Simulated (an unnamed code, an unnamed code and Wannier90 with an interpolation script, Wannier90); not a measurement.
# Diamond (Fd-3m, 2 atoms a cell): quasiparticle bands by Wannier interpolation, part 3 of 3

G0W0 gives levels on a mesh alone; what do the bands of Diamond (Fd-3m, 2 atoms a cell) look like between the points?

unnamed code; LDA, Wannier functions and G0W0, plane waves, PAW. Known limits of the many-body steps: not at the basis limit.

So far. Step 2 (LDA bands): The gap is indirect, with the least direct gap 1.43 eV higher. Step 4 (Wannier functions by Wannier90 (C:2s C:2p) on 12×12×12): Near the gap the model misses directly solved bands by 4.1 meV r.m.s. and by 22 meV at most in the window tested. This tests the starting bands, not the corrections carried with them.

## Step 5: G0W0 at every point of the mesh: 12×12×12 mesh, 52 empty bands, screening to 160 eV

Now the one-shot GW correction: screening in the RPA, then the self-energy of the levels asked for.

This step: G0W0 on LDA, plane waves, PAW.

Contents of input.yaml:

```yaml
crystal:
  lattice:
    - [0.0, 1.78337, 1.78337]
    - [1.78337, 0.0, 1.78337]
    - [1.78337, 1.78337, 0.0]
  atoms:
    - { symbol: C, position: [0.5, 0.5, 0.5] }
    - { symbol: C, position: [0.75, 0.75, 0.75] }
kpoints:
  mp_grid: { grid: [12, 12, 12] }
hamiltonian:
  xc: lda
scf:
  occupations: { method: fixed }
gw:
  n_empty_bands: 52
  ecut_chi: 160.0
  qp_bands: [v4, c3]
  screening: { model: contour_deformation }
```

On the command line:

```sh
$ dft run input.yaml --threads 12 --pin off --max-ram 22118MiB --backend cpu --events-out ev --progress --plain --runs-dir out
```

Numbers of over 12 decimals in the logs are rounded to 6 here.

The program printed:

```text
[...]
Crystal: 2 atoms, lattice volume = 11.344 Å³
Basis set: ecut = 420 eV, 229 PW (Γ)
Bands: 8, of which v1, the nominal top of the filled ones, is band 4 counted from 1 (3 counted from 0)
Symmetry: 48 space group operations
[...]
k-points: 72 of 1728
[...]
SCF iter   1: F=—  HF=-485.972144 eV  |F-HF|=—  |Δ(HF+E_count)|=         —  Δρ=7.12e-3  dr2=1.98e-3  ethr=1.77e-3  ⟨swp⟩=3.9  Hψ=3394  notcnv=0  defer=115
[...]
SCF iter   6: F=-485.971491 eV  HF=-485.971491 eV  |F-HF|=6.25e-13  |Δ(HF+E_count)|=  3.31e-10  Δρ=3.70e-7  dr2=3.69e-12  ethr=9.60e-12  ⟨swp⟩=2.1  Hψ=2630  notcnv=0
SCF 1 converged in 6 iterations: F = -485.971491 eV  dr2 = 3.69e-12
[...]
G₀W₀ screening: q 1/72
[... further progress lines ...]
[...]
SCF converged after 6 iterations
Free energy (F): -485.971491 eV
[...]
Internal energy: -485.971491 eV  (E = F + TS)
E sigma→0 (E₀):  -485.971491 eV
Fermi energy:    13.062121 eV
[...]
--- Band table (eV; the first three rows and the last of 72) ---
[...]
--- G₀W₀: contour deformation, 6 samples at zero and on the imaginary axis and 5 off it, 1728 q-points, 52 empty bands' worth ---
  eigenvalues of the whole cell's RPA ε∞ on this k-mesh (on a slab, of 1 + 4πα/V) = 5.5830, 5.5830, 5.5830; static W/v taken at q = 0 is 0.179116
  bands read: the sum over 56 bands ends inside a degenerate multiplet in 7 slots, whose members it reads at an even weight; the widest, k=0: bands 55 to 57 (counted from 1) at 2/3 each
    ik  band        ε_KS         Σx   Σc(E_QP)       V_xc       Z   E_QP_lin       E_QP  E_QP is
     0     1     -8.2653   -26.6059     9.1420   -16.0729  0.7453    -9.6867    -9.6563  root
     0     2     13.0621   -20.0291     1.5964   -17.9978  0.8279    12.6266    12.6272  root
     0     3     13.0621   -20.0291     1.5964   -17.9978  0.8279    12.6266    12.6272  root
     0     4     13.0621   -20.0291     1.5964   -17.9978  0.8279    12.6266    12.6272  root
     0     5     18.6015   -10.3343    -5.0737   -16.6976  0.8283    19.8982    19.8911  root
     0     6     18.6015   -10.3343    -5.0737   -16.6976  0.8283    19.8982    19.8911  root
     0     7     18.6015   -10.3343    -5.0737   -16.6976  0.8283    19.8982    19.8911  root
     1     1     -8.0732   -26.5564     9.0859   -16.0857  0.7475    -9.4874    -9.4580  root
     1     2     11.8471   -20.0854     1.9078   -17.6554  0.8245    11.3238    11.3249  root
     1     3     12.7385   -20.0101     1.6731   -17.8897  0.8271    12.2905    12.2912  root
     1     4     12.7385   -20.0101     1.6731   -17.8897  0.8271    12.2905    12.2912  root
     1     5     19.0222   -10.3150    -5.1957   -16.8198  0.8267    20.3391    20.3314  root
     1     6     19.0222   -10.3150    -5.1957   -16.8198  0.8267    20.3391    20.3314  root
     1     7     19.3203   -10.5050    -5.1933   -16.9648  0.8262    20.5942    20.5868  root
[...]
71     3      4.6972   -20.7065     4.0936   -15.6978  0.7881     3.7742     3.7822  root
    71     4      4.6972   -20.7065     4.0936   -15.6978  0.7881     3.7742     3.7822  root
    71     5     23.5067    -7.7561    -6.2918   -15.3099  0.8182    24.7812    24.7688  root
    71     6     23.5067    -7.7561    -6.2918   -15.3099  0.8182    24.7812    24.7688  root
    71     7     25.3743    -9.3665    -7.4348   -18.1467  0.7801    26.7353    26.7197  root
```

Run time: 1.8 min. Hardware: 12 threads of Intel Xeon 6975P-C (Granite Rapids), shared host; peak memory 0.46 GiB.

This step gave:

```yaml
bands_summed: 56
rpa_eps_infinity_on_this_mesh_eigenvalues: 5.583, 5.583, 5.583
plane_waves_in_the_screening_matrix: 59
q_points_in_the_mesh: 1728
g0w0_gap_on_the_mesh: 5.442 eV
k_of_the_valence_top: 0, 0, 0
k_of_the_conduction_bottom: 0, 0.4167, 0.4167
starting_gap_on_the_mesh: 4.127 eV
z_at_the_valence_top: 0.8279
z_at_the_conduction_bottom: 0.8403
least_direct_g0w0_gap_on_the_computed_points: 7.264 eV
```

The gap on the mesh goes from 4.13 eV to 5.44 eV, a correction of +1.31 eV, though a band edge has moved to another state. The start differs from the 4.11 eV found before because this mesh misses an edge.

## Step 6: Interpolating the corrections

A script adds the corrections, carried to the Wannier functions and back, to the LDA levels, along the path and on a 26×26×26 mesh.

```
G0W0 gap over the zone     : 5.376 eV
valence top at             : Γ
starting gap over the zone : 4.101 eV
least direct G0W0 gap      : 7.264 eV
G0W0 gap on the mesh       : 5.442 eV
valence width, start       : 21.33 eV
valence width, G0W0        : 22.28 eV
gap by a rigid shift       : 5.416 eV
```

Levels solved directly plus the interpolated quasiparticle correction. Limits: finite bands, cutoff and mesh. Quasiparticle bands along the path, in eV, zero at the valence-band top of each set; v1 is the highest filled band, c1 the lowest empty one:

```
    point      v4      v3     v2     v1     c1
        Γ  -22.28    0.00   0.00   0.00   7.26
  halfway  -19.91   -4.93  -4.40  -4.40   5.83
        X  -13.39  -13.39  -6.73  -6.73   5.95
  halfway  -13.30  -13.13  -8.07  -6.47   6.23
        U  -13.58  -12.36  -9.88  -5.74   6.97
jump to K  -13.58  -12.36  -9.88  -5.74   6.97
  halfway  -19.63   -7.00  -5.95  -1.88   9.67
        Γ  -22.28    0.00   0.00   0.00   7.26
  halfway  -20.50   -7.06  -1.87  -1.87   9.35
        L  -16.35  -13.94  -3.01  -3.01  10.04
  halfway  -15.32  -12.96  -6.78  -5.02   9.86
        W  -12.60  -12.60  -8.85  -8.85  12.21
  halfway  -13.05  -13.05  -7.80  -7.80   8.29
        X  -13.39  -13.39  -6.73  -6.73   5.95
```

The same for LDA:

```
point      v4      v3     v2     v1     c1
    Γ  -21.33    0.00   0.00   0.00   5.54
    X  -12.62  -12.62  -6.30  -6.30   4.71
    U  -12.78  -11.60  -9.37  -5.37   5.62
    K  -12.78  -11.60  -9.37  -5.37   5.62
    Γ  -21.33    0.00   0.00   0.00   5.54
    L  -15.49  -13.37  -2.80  -2.80   8.39
    W  -11.79  -11.79  -8.36  -8.36  10.44
    X  -12.62  -12.62  -6.30  -6.30   4.71
```

The first set of quasiparticle bands as a text plot (rows in eV, shown from -8.0 to 11.4 only):

```
   11.0 |
   10.2 |                      +              ++++++  +++   +
    9.4 |                    ++ +          +++      ++       +
    8.6 |                   +    +++      +
    7.8 |                  +        ++  ++                    +
    7.0 |++++            ++           ++
    6.1 |    +++     ++++                                      ++
    5.3 |       +++++
    4.5 |
    3.7 |
    2.9 |
    2.1 |
    1.3 |
    0.5 |
   -0.3 |**                       ********
   -1.1 |  *                     *  *     **
   -1.9 |   *                   *   *    *  **
   -2.7 |   *                  *  **          *****
   -3.6 |    **              **   **      *       ***
   -4.4 |      *            *    *                  **
   -5.2 |      **          *     *         *          *
   -6.0 |        ***    ***     *                    * *
   -6.8 |       *   ****        *           *         * *      **
   -7.6 |                      *                       *      *
         Γ           X  U|K            Γ         L        W     X
```

Minima of the lowest conduction band, from levels solved directly at the displaced points, plus the interpolated correction; masses are left empty at degenerate points, on flat bands and where the interpolated correction rules the curvature; G0W0 masses are rough. Conduction valleys, by row:

```
point  k (reciprocal lattice)  valleys in the zone  G0W0 level above the valence top (eV)  LDA level above the valence top (eV)  G0W0 principal masses (m_e)  LDA principal masses (m_e)
    -      0.371 0.372 -0.000                    6                                  5.376                                 4.101            0.259 0.260 1.051           0.292 0.292 1.626
```

Second differences of levels solved directly at the displaced points, plus the interpolated correction, at the quasiparticle band edges; no spin-orbit coupling; left empty where the band is flat or the interpolated correction rules the curvature. Effective masses, by row:

```
 carrier               point  Cartesian direction  band  LDA mass (m_e)  G0W0 mass (m_e)
    hole                   Γ                  100     4           0.535            0.402
    hole                   Γ                  100     3           0.294              0.3
    hole                   Γ                  100     2           0.294              0.3
    hole                   Γ                  010     4           0.535            0.402
    hole                   Γ                  010     3           0.294              0.3
    hole                   Γ                  010     2           0.294              0.3
    hole                   Γ                  001     4           0.535            0.402
    hole                   Γ                  001     3           0.294              0.3
    hole                   Γ                  001     2           0.294              0.3
    hole                   Γ                  110     4           2.111            1.826
    hole                   Γ                  110     3           0.294              0.3
    hole                   Γ                  110     2           0.209             0.19
    hole                   Γ                  111     4           0.691            0.678
    hole                   Γ                  111     3           0.691            0.678
    hole                   Γ                  111     2           0.173            0.161
electron  0.371 0.371 -0.000                  100     5           0.292            0.259
electron  0.371 0.371 -0.000                  010     5           0.292            0.259
electron  0.371 0.371 -0.000                  110     5           0.292            0.259
electron  0.371 0.371 -0.000                  111     5           0.402            0.346
```

Corrections by starting level (eV, on the run's own energy scale, so only their differences matter):

```
 start  correction
-21.33       −1.39
-16.72       −1.25
-13.37       −1.01
-10.89       −1.09
 -7.83       −0.92
 -6.23       −0.87
 -4.80       −0.77
 -3.43       −0.72
 -2.17       −0.60
 -0.88       −0.50
  4.13       +0.88
  4.89       +1.11
  6.62       +1.00
  7.82       +1.11
  8.91       +0.91
 10.07       +1.53
 11.48       +1.59
 14.67       +1.64
```

## Step 7: What came out

| Item | Value |
| --- | --- |
| LDA gap | 4.10 eV |
| G0W0 gap over the zone | 5.38 eV, indirect |
| least direct G0W0 gap, in the model | 7.26 eV |
| GW settings | 12×12×12 mesh, 52 empty bands, screening to 160 eV |
| known limits | not at the basis limit |

The Wannier model follows the LDA bands to 4 meV r.m.s. near the gap. The G0W0 gap over the zone is 5.38 eV, indirect, from Γ to k = (0.371, 0.371, 0.000); on the mesh alone it is 5.44 eV, and a rigid shift of the LDA bands would give 5.42 eV. The valence width in the model goes from 21.33 eV to 22.28 eV. At the band edge the lightest electron mass is 0.29 m_e at the start and 0.26 m_e in G0W0; the G0W0 masses rest on corrections from the 12×12×12 mesh alone and are rough. Against experiment, by G0W0@LDA: the gap of 5.38 eV lies −0.09 eV from the measured 5.47 eV (kind not stated, quoted 2024); the gap of 5.38 eV lies −0.12 eV from the measured 5.5 eV (kind not stated, quoted 2019). The calculation has static nuclei and no excitons; a measured gap holds zero-point and thermal motion, which mostly lowers it. Bands and cutoff are finite, so the gap is not at the basis limit. The miss can reach some tenths of an eV and take either sign; the mesh is an error of its own. Above the frozen window of the model the interpolated levels need not meet the computed ones, even at points of the mesh.

[Paths, hosts, dates, memory and timing lines, banners, echoed tables and standing remarks are left out of the program output.]

[Logs are printed without paths, hosts, clocks, repeated set-up lines and the standing remarks that a program may print on its own settings, such as how far it seeks lower states.]

[Runs of the session that timed out or met a known fault of the program may be left out.]

[Hosts, paths, dates, database ids (printed as entryN), source tags and the programs' standing remarks are cut or masked in the printed files.]
